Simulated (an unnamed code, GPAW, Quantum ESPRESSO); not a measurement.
# The (001) face of SrAlSi (slab Sr3Al4Si4): surface electronic structure, part 3 of 3

Wanted: the bands by layer, the work function or ionisation potential, and valence spectra of the (001) face of SrAlSi (slab Sr3Al4Si4).

unnamed code, Quantum ESPRESSO 7.5 and GPAW 26.7.0; DFT, LDA, plane-wave PAW, default files, scalar-relativistic (the session's first sound run).

So far, work function, upper face (eV): step 3 (relaxing the atoms) 4.77; step 4 (bands by layer) 4.77.

## (5) The same cell in Quantum ESPRESSO

This step: DFT, LDA, plane waves, ultrasoft GBRV pseudopotentials, scalar-relativistic (Quantum ESPRESSO 7.5).

The main run's cell is run in Quantum ESPRESSO, with other potentials, to see which digits hang on the program.

The input, scf.in:

```
&control
  calculation = 'scf'
  prefix = 'pes'
  outdir = './tmp'
  pseudo_dir = './pp'
  tprnfor = .true.
/
&system
  ibrav = 0
  nat = 11
  ntyp = 3
  ecutwfc = 40.0
  ecutrho = 200.0
  occupations = 'smearing'
  nbnd = 44
  smearing = 'fd'
  degauss = 0.00367
/
&electrons
  conv_thr = 6.6e-08
  mixing_beta = 0.3
  electron_maxstep = 120
  mixing_mode = 'local-TF'
/
ATOMIC_SPECIES
Al 26.9815 al_lda_v1.uspp.F.UPF
Si 28.0850 si_lda_v1.uspp.F.UPF
Sr 87.6200 sr_lda_v1.uspp.F.UPF
CELL_PARAMETERS angstrom
 4.249780218 0.000000000 0.000000000
 -2.124890109 3.680417629 0.000000000
 0.000000000 0.000000000 28.338488270
ATOMIC_POSITIONS crystal
Al 0.333333333 0.666666667 0.752748159
Si 0.666666667 0.333333333 0.742464739
Sr 0.000000000 0.000000000 0.668280320
Al 0.333333333 0.666666667 0.584328706
Si 0.666666667 0.333333333 0.584328706
Sr 0.000000000 0.000000000 0.500000000
Al 0.333333333 0.666666667 0.415671294
Si 0.666666667 0.333333333 0.415671294
Sr 0.000000000 0.000000000 0.331719680
Al 0.333333333 0.666666667 0.247251841
Si 0.666666667 0.333333333 0.257535261
K_POINTS automatic
12 12 1 0 0 0
```

Command:

```bash
$ OMP_NUM_THREADS=1 mpirun -n 4 pw.x -nk 4 -in scf.in > scf.out
```

Numbers from this step:

- free energy: -3753.7204 eV
- Fermi energy: 2.081 eV

## (6) Quantum ESPRESSO: planar potential

pp.x writes the bare plus Hartree potential and average.x takes its planar mean, whose flat part in the vacuum is the vacuum level.

The input, pp.in:

```
&inputpp
  prefix = 'pes'
  outdir = './tmp'
  filplot = 'v.dat'
  plot_num = 11
/
```

The input, average.in:

```
1
v.dat
1.0
400
3
3.779
```

Command:

```bash
$ OMP_NUM_THREADS=1 pp.x -in pp.in > pp.out
$ OMP_NUM_THREADS=1 average.x < average.in > average.out
```

This step gave:

- work function, upper face: 4.783 eV
- work function, lower face: 4.783 eV

The planar mean, electrostatic potential oscillates, so the rows of the table below give means over windows of 2.41 Å about each position, cut where the curve ends. Its maxima inside the range that stand out by 2 % of the span (Å: eV): 8.3: -0.385, 10.6: 0.0838, 13.0: 0.134, 15.4: 0.134, 17.8: 0.0838, 20.0: -0.385. Its minima: 7.2: -11.9, 9.4: -13.8, 11.8: -13.2, 14.2: -14.0, 16.6: -13.2, 18.9: -13.8, 21.2: -11.9.

From the Fermi level. The planar mean, electrostatic potential by z; means over each step:

z (Å), planar mean, electrostatic potential (eV) and a bar from the least value:
```
     1.21        4.8 ##############################
     3.62        4.8 ##############################
     6.03       -0.8 ###############
     8.44       -6.5 
    10.85       -5.8 ##
    13.26       -5.9 ##
    15.67       -5.7 ##
    18.08       -5.9 ##
    20.48       -5.9 ##
    22.90        2.8 #########################
    25.30        4.8 ##############################
    27.72        4.8 ##############################
```

## (7) Projected DOS and spectra

projwfc.x splits the states by atom and shell, which the spectra need, since each shell has its own cross section.

The input, projwfc.in:

```
&projwfc
  prefix = 'pes'
  outdir = './tmp'
  filpdos = 'pes'
  ngauss = 0
  degauss = 0.01102
  DeltaE = 0.05
  Emin = -27.92
  Emax = 14.08
/
```

Command:

```bash
$ OMP_NUM_THREADS=1 mpirun -n 4 projwfc.x -in projwfc.in > projwfc.out
```

This step gave:

```
share of occupied states in no projected shell : 0.0042 of the occupied states in the window
DOS at the Fermi level                         : 3.781 states/eV/cell
```

Simulated valence spectra by photon energy, shown to 13 eV, since a deeper line would dwarf them at some energies; the 100 % can be that line's tail at the edge; this run's widths, added to any smearing of the DOS itself: Gaussian 0.15 eV, Lorentzian 0.1 eV plus 0.08 an eV of depth. Intensity against binding energy, zero at the Fermi level; values in % of the maximum within 13 eV:

```csv
binding energy (eV),21.2 eV,150 eV,1486.7 eV,5414.7 eV
-1.0,2.24,2.12,3.28,2.72
-0.5,4.56,3.57,4.40,3.30
0.0,58.8,24.4,23.4,11.4
0.5,98.2,66.3,42.1,17.8
1.0,82.7,85.1,44.7,20.0
1.5,92.2,97.4,52.7,23.3
2.0,70.7,81.5,49.8,28.0
2.5,58.7,72.8,49.7,32.5
3.0,40.8,50.4,40.5,30.3
3.5,34.9,42.2,41.3,33.8
4.0,30.0,36.0,39.8,33.7
4.5,34.2,40.7,47.5,40.6
5.0,41.2,46.2,55.8,47.7
5.5,32.4,30.2,43.2,37.4
6.0,18.8,18.0,29.3,26.4
6.5,13.3,16.0,28.8,27.7
7.0,26.1,34.1,59.3,58.1
7.5,38.7,48.2,87.2,86.3
8.0,43.3,50.6,99.6,99.7
8.5,30.9,38.5,81.1,82.7
9.0,17.5,23.0,54.3,56.5
9.5,8.94,12.7,34.5,36.0
10.0,4.37,6.73,22.5,22.9
10.5,2.56,4.50,19.0,19.1
11.0,1.74,3.66,19.0,18.8
11.5,-,3.35,20.5,20.3
12.0,-,3.35,23.3,23.0
12.5,-,3.58,27.4,27.1
```

Spectra as before, but with a recipe of its own (widths, and in some runs the light), which changes peak heights and what is resolved: Gaussian 0.15 eV, Lorentzian 0.1 eV plus 0.08 times the binding energy, linear light, analyser at 0°, emission 0° from the normal, Fermi edge at 300 K; some photon energies differ too.

## (8) Quantum ESPRESSO: bands

The bands are solved at chosen points on the fixed potential, and their plane-wave coefficients give each state's share by layer.

bands.in, as its differences from scf.in of step 5:

```diff
@@ -1,3 +1,3 @@
 &control
-  calculation = 'scf'
+  calculation = 'bands'
   prefix = 'pes'
@@ -5,3 +5,3 @@
   pseudo_dir = './pp'
-  tprnfor = .true.
+  verbosity = 'high'
 /
@@ -23,2 +23,3 @@
   mixing_mode = 'local-TF'
+  diago_full_acc = .true.
 /
@@ -44,3 +45,12 @@
 Si 0.666666667 0.333333333 0.257535261
-K_POINTS automatic
-12 12 1 0 0 0
+K_POINTS crystal
+38
+ 0.33333333 0.33333333 0.00000000 1
+ 0.31250000 0.31250000 0.00000000 1
+ 0.29166667 0.29166667 0.00000000 1
+ 0.27083333 0.27083333 0.00000000 1
+ 0.25000000 0.25000000 0.00000000 1
+ 0.22916667 0.22916667 0.00000000 1
+ ! [... 30 more points ...]
+ 0.37500000 0.25000000 0.00000000 1
+ 0.35416667 0.29166667 0.00000000 1
```

Command:

```bash
$ OMP_NUM_THREADS=1 mpirun -n 4 pw.x -nk 4 -in bands.in > bands.out
```

A(k,E), total over k along the path and E. Zero: Fermi level.

Ten even steps from '_' (0.0 eV⁻¹) to '@' (8.8 eV⁻¹), each cell a mean:
```
----++++++********##%%@@@@@@@@%%****==......________..------
::::::..::--==++**##%%++--==##%%**--::--::..______..::::::::
______::--====++****##%%%%%%%%**==++++==::::::::------..____
____..::::::..::====++******++----::::--============--______
----::..__..----::::..::--::..::::--....::::::::::....------
..____..::::..____....::::::....::::----....::::......____..
++++==::::..__________..--::..______..::====----==----====++
----====--..____..--==******++--::..____::==++========------
::::..__..----====--****####**==--++****++------::::::::::::
..::::::::::====++##++++----++****++--::--++**##**==--::::..
______::====--========::::::--==--..--++++++----::--::______
..::------====--==--__________::--==::::........--::::--::..
--::..::--::::++==::............--==--____________::--..::--
::::--::__::----::..............::----::____________..--::::
::::..__::::--__________....________::--::______________..::
____..------..________________________--::--..______________
------::--______________________________--::----------------
::----::__________________________________::::::::::::--::::
::..________________________________________..::::::......::
..________________________________________________________..
------..____________________________________..::::----------
----::::--..____________________________----::::......::----
```
Columns: k along the path (Å⁻¹) from 0 to 2.33; rows upwards: E (eV) from -7.7 to 2.97.

Peaks of A(k,E) at the labelled points: for each region the eleven nearest the zero at most, each over 6 % of that point's highest, and the highest may be left out; weight and spread sum the levels within three half widths or 0.3 eV, so near peaks share levels. Peaks of the spectral function, the first 40 of 93 rows:

```csv
point,weight on,E (eV),A (1/eV),weight near the peak,rms spread of levels (eV)
K,total,-4.08,3.588,1,0
K,total,-3.74,3.599,1,0
K,total,-2.94,6.259,2,0.019
K,total,-1.44,3.79,2,0.127
K,total,-1.2,3.903,2,0.127
K,total,-0.68,3.961,1,0
K,total,-0.24,7.481,3,0.067
K,total,0.76,5.638,2,0.041
K,total,2.5,6.249,2,0.025
K,total,3.04,4.091,1,0
K,top,-4.08,0.23,0.046,0
K,top,-3.72,0.337,0.08,0
K,top,-2.94,2.851,0.925,0.019
K,top,-1.44,0.527,0.29,0.126
K,top,-1.2,0.657,0.29,0.126
K,top,-0.68,0.661,0.134,0
K,top,-0.22,3.062,1.116,0.056
K,top,0.76,2.567,0.921,0.041
K,top,2.52,1.216,0.38,0.025
K,middle,-4.08,3.128,0.908,0
K,middle,-3.74,2.926,0.841,0
K,middle,-2.92,0.566,0.15,0.018
K,middle,-1.46,2.738,1.419,0.126
K,middle,-1.2,2.589,1.419,0.126
K,middle,-0.68,2.64,0.732,0
K,middle,-0.36,2.368,0.768,0.058
K,middle,0.76,0.504,0.157,0.04
K,middle,2.5,3.85,1.24,0.025
K,middle,3.04,2.341,0.594,0
Γ,total,-2.1,3.519,1,0
Γ,total,-1.46,4.91,3,0.109
Γ,total,-1.22,9.005,5,0.144
Γ,total,-1.1,8.869,4,0.08
Γ,total,-0.44,13.1,4,0.005
Γ,total,0.4,3.787,1,0
Γ,total,1,6.557,2,0.035
Γ,total,1.42,8.82,4,0.122
Γ,total,1.82,10.45,5,0.123
Γ,total,2.64,10.87,6,0.129
Γ,total,2.88,10.29,6,0.129
```

Levels are drawn here with a half width of 0.1 eV, so heights of A(k,E) don't compare between steps with other widths.

## (9) GPAW, plane waves

This step: DFT, LDA, PAW datasets of GPAW, plane waves, scalar-relativistic (GPAW 26.7.0).

GPAW, with its own PAW datasets and plane waves, is a further check on the main run's cell.

The input, run.py:

```python
import json
import numpy as np
from ase import Atoms
from ase.parallel import paropen
from gpaw import GPAW, PW, FermiDirac, Mixer, MixerDif, setup_paths

atoms = Atoms(['Al', 'Si', 'Sr', 'Al', 'Si', 'Sr', 'Al', 'Si', 'Sr', 'Al', 'Si'],
              cell=[[4.24978, 0.0, 0.0], [-2.12489, 3.680418, 0.0], [0.0, 0.0, 28.338488]],
              scaled_positions=[[0.333333, 0.666667, 0.752748], [0.666667, 0.333333, 0.742465], [0.0, 0.0, 0.66828], [0.333333, 0.666667, 0.584329], [0.666667, 0.333333, 0.584329], [0.0, 0.0, 0.5], [0.333333, 0.666667, 0.415671], [0.666667, 0.333333, 0.415671], [0.0, 0.0, 0.33172], [0.333333, 0.666667, 0.247252], [0.666667, 0.333333, 0.257535]],
              pbc=(True, True, True))
params = dict(mode=PW(420),
              xc='LDA',
              kpts={'size': (12, 12, 1), 'gamma': True},
              occupations=FermiDirac(0.05),
              nbands=-15,
              maxiter=200,
              txt='gs.txt',
              mixer=Mixer(0.05, 8, 80))
atoms.calc = calc = GPAW(**params)
atoms.get_potential_energy()
ef = calc.get_fermi_level()
nk, ns = len(calc.get_ibz_k_points()), calc.get_number_of_spins()
out = dict(free=atoms.get_potential_energy(force_consistent=True), ef=ef, nel=calc.get_number_of_electrons(), cell=atoms.cell[:], frac=atoms.get_scaled_positions(wrap=False),
           eig=[[calc.get_eigenvalues(k, s) for k in range(nk)] for s in range(ns)], forces=atoms.get_forces(apply_constraint=False))
out['v'] = calc.get_electrostatic_potential().mean(axis=(0, 1))
out['site_potential'] = calc.get_atomic_electrostatic_potentials()
dos = calc.dos(shift_fermi_level=False)
e = ef + np.arange(-30, 12, 0.05)
out['e'], out['dos'] = e - ef, dos.raw_dos(e, width=0.15)
kpts = [[0.333333, 0.333333, 0.0], [0.3125, 0.3125, 0.0], [0.291667, 0.291667, 0.0], [0.270833, 0.270833, 0.0], ..., [0.354167, 0.291667, 0.0]]  # list cut here
bands = calc.fixed_density(kpts=kpts, symmetry='off', txt='bands.txt', convergence={'bands': -3})
out['band_e'] = [[bands.get_eigenvalues(k, s) for k in range(len(kpts))] for s in range(ns)]
bands.write('bands.gpw', mode='all')
with paropen('out.json', 'w') as f:
    json.dump(out, f, default=lambda a: a.tolist())
```

Command:

```bash
$ OMP_NUM_THREADS=1 mpirun -n 4 gpaw python run.py > run.log
```

Numbers from this step:

| Property | Result |
| --- | --- |
| free energy | -48.55 eV |
| Fermi energy | 1.237 eV |
| work function, upper face | 4.767 eV |
| work function, lower face | 4.767 eV |
| DOS at the Fermi level | 3.753 states/eV/cell |

A(k,E), total over k along the path and E. Zero: Fermi level.

Ten even steps from '0' (0.03 eV⁻¹) to '9' (6.95 eV⁻¹), each cell a mean:
```
444445777786667776432100013444
112234567887678864443211133321
001244456789998655554433443100
122323344445664333233444443211
332112332223332333322233322333
222222111112221112343222332222
565421000124653111124555544555
333332223456666443224555544333
332212455588888755665555433333
122334446765346765444566653211
011354455542223453455544333110
233335555411111355321111232332
222332454212222235410000013222
233213332221111223330000001332
221133310000110001233100000122
112333100000000000133321111111
433331000000000000003333333334
333200000000000000001233333333
211000000000000000000012222222
211000000000000000000000011112
333200000000000000000123333333
333232000000000000012332222333
```
Columns: k along the path (Å⁻¹) from 0 to 2.33; rows upwards: E (eV) from -7.7 to 2.76.

Peaks of A(k,E) at the labelled points: for each region the eleven nearest the zero at most, each over 6 % of that point's highest, and the highest may be left out; weight and spread sum the levels within three half widths or 0.3 eV, so near peaks share levels. Peaks of the spectral function, the first 40 of 80 rows:

```csv
point,weight on,E (eV),A (1/eV),weight near the peak,rms spread of levels (eV)
K,total,-6.9,3.584,2,0
K,total,-5.76,3.599,2,0.024
K,total,-5.08,3.644,2,0
K,total,-4.04,2.351,2,0.172
K,total,-3.76,2.379,2,0.172
K,total,-2.94,3.464,2,0.019
K,total,-1.24,2.776,3,0.322
K,total,-0.26,4.964,4,0.192
K,total,0.76,3.404,2,0.042
K,total,2.5,3.664,3,0.261
K,top,-6.88,1.623,1,0
K,top,-5.08,1.64,0.998,0
K,top,-3.7,0.275,0.11,0.164
K,top,-2.94,1.51,0.925,0.019
K,top,-1.22,0.457,0.39,0.311
K,top,-0.24,1.78,1.224,0.143
K,top,0.76,1.503,0.918,0.042
K,top,2.52,0.71,0.563,0.261
K,middle,-5.76,3.043,1.888,0.024
K,middle,-4.04,1.913,1.779,0.171
K,middle,-3.76,1.841,1.779,0.171
K,middle,-2.94,0.445,0.151,0.018
K,middle,-1.4,1.865,1.468,0.128
K,middle,-1.26,1.869,2.22,0.326
K,middle,-0.68,1.765,2.248,0.362
K,middle,-0.36,1.651,1.551,0.187
K,middle,0.76,0.399,0.163,0.042
K,middle,2.5,2.247,1.873,0.26
Γ,total,-3.86,1.811,1,0
Γ,total,-3.1,1.922,1,0
Γ,total,-2.08,2.269,1,0
Γ,total,-1.18,6.648,5,0.143
Γ,total,-0.44,7.185,4,0.005
Γ,total,0.4,2.702,2,0.296
Γ,total,1.04,4.786,5,0.227
Γ,total,1.78,7.579,7,0.191
Γ,total,2.64,5.356,3,0.016
Γ,top,-3.84,0.314,0.157,0
Γ,top,-3.1,0.59,0.323,0
Γ,top,-2.1,0.763,0.392,0
```

The planar mean, electrostatic potential oscillates, so the rows of the table below give means over windows of 2.31 Å about each position, cut where the curve ends. Its maxima inside the range that stand out by 2 % of the span (Å: eV): 8.3: -0.409, 10.6: 0.0460, 13.0: 0.114, 15.3: 0.114, 17.7: 0.0460, 20.0: -0.409. Its minima: 7.1: -13.3, 9.4: -11.6, 11.8: -14.9, 14.2: -11.8, 16.6: -14.9, 18.9: -11.6, 21.2: -13.3.

From the Fermi level. Planar mean, electrostatic potential against z; means over each step:

```csv
z (Å),"planar mean, electrostatic potential (eV)"
1.16,4.77
3.46,4.75
5.77,1.06
8.08,-6.02
10.39,-5.06
12.70,-5.66
15.01,-4.98
17.32,-5.94
19.63,-5.47
21.94,-3.38
24.25,4.70
26.56,4.77
```

The DOS has structure finer than the step of the table below, so its rows give means over 0.5 eV, whole bins alone (the curve runs from -18.9 to 2.35 eV). Peaks (eV: height): -17.25: 45.7, -7.95: 6.01, -1.55: 8.98, 1.75: 10.5.

Table of DOS by E, zero at the Fermi level; means over each step:

```csv
E (eV),DOS (states/eV/cell)
-18.5,0
-18.0,0.0143
-17.5,17.2
-17.0,18.8
-16.5,0.00770
-16.0,0
-15.5,0
-15.0,0
-14.5,0
-14.0,0
-13.5,0
-13.0,0
-12.5,0
-12.0,0
-11.5,0
-11.0,0
-10.5,0
-10.0,0.00580
-9.5,0.653
-9.0,1.71
-8.5,3.45
-8.0,4.87
-7.5,3.32
-7.0,1.97
-6.5,0.0208
-6.0,0.775
-5.5,2.56
-5.0,3.74
-4.5,2.44
-4.0,2.18
-3.5,3.26
-3.0,3.94
-2.5,6.23
-2.0,6.60
-1.5,7.64
-1.0,5.82
-0.5,4.90
0.0,3.70
0.5,3.57
1.0,4.39
1.5,6.46
2.0,7.20
```

Levels are drawn here with a half width of 0.2 eV, so heights of A(k,E) don't compare between steps with other widths.

## (10) Cross-check between programs

Same cell, functional and SCF mesh; potentials, basis and cutoffs are each program's own. Levels count from each run's own zero.

```csv
quantity,unnamed code,QE,GPAW
"work function, upper face (eV)",4.77,4.78,4.77
level at K (eV),-0.68,-0.69,-0.69
level at K (eV),-0.34,-0.35,-0.35
level at K (eV),-0.24,-0.24,-0.24
level at K (eV),-0.20,-0.19,-0.20
level at Γ (eV),-0.44,-0.44,-0.45
level at Γ (eV),-0.43,-0.43,-0.44
level at Γ (eV),0.39,0.40,0.39
level at Γ (eV),0.98,0.97,0.98
level at M (eV),-0.61,-0.61,-0.61
level at M (eV),-0.33,-0.33,-0.33
level at M (eV),-0.19,-0.19,-0.19
level at M (eV),0.43,0.43,0.42
```

## (11) Outcome

| Item | Value |
| --- | --- |
| work function | 4.77 eV |
| states held at the top | -0.43 eV at Γ (47 % on each face); -0.44 eV at Γ (48 % on each face); -1.51 eV at M (48 % on each face); -1.51 eV at M (49 % on each face) |

**Reading.** The Fermi level of the (001) face of SrAlSi (slab Sr3Al4Si4) lies 4.77 eV below the vacuum. 5 levels of weight over 0.3 between −3.0 and 2.8 eV at the labelled points keep to the outer layers (over 36 % in the top region, under 6 % in the middle), as surface states do (in so thin a slab a quantum-well level with a node in the middle can look the same); of these the nearest to the zero is at -0.43 eV (Γ). At 21.2 eV the valence spectrum has its highest listed peaks within 10.8 eV at 0.3 eV (Sr 4d*), 1.6 eV (mixed, Sr 4d* leading), 4.8 eV (mixed, Si 3p leading) and 8.0 eV (mixed, Si 3s leading). At 1486.7 eV the valence spectrum has its highest listed peaks within 13 eV at 1.6 eV (Si 3p), 2.5 eV (mixed, Si 3p leading), 3.5 eV (mixed, Si 3p leading), 4.9 eV (Al 3s) and 8.0 eV (Si 3s), and the deeper Sr 4p line at 17.2 eV is higher still (without the spin–orbit splitting that a measurement shows). The shell named is the one with most of the intensity, cross sections included, not always the one with most states there. The plane-wave programs agree on the work function, upper face to 0.02 eV. Over the 12 levels in this table, those of QE differ from the unnamed code's by 0.005 eV on average and 0.015 eV at most, matching each to the nearest level within 0.3 eV. Over the 12 levels in this table, those of GPAW differ from the unnamed code's by 0.003 eV on average and 0.008 eV at most, matching each to the nearest level within 0.3 eV. The structure comes from a computed Materials Project entry, not from a measurement. Small or evenly spaced maxima in the DOS and spectra can be ripples of the k-mesh or the slab's few quantum-well levels.

[Logs are printed without paths, hosts, clocks, repeated set-up lines and the standing remarks that a program may print on its own settings, such as how far it seeks lower states.]

[Hosts, paths, dates, database ids (printed as entryN), source tags and the programs' standing remarks are cut or masked in the printed files.]

[Maps of the electrostatic potential energy from the unnamed code leave out the sawtooth potential of an applied field or a dipole correction, so their vacuum need not be flat; work functions include it.]
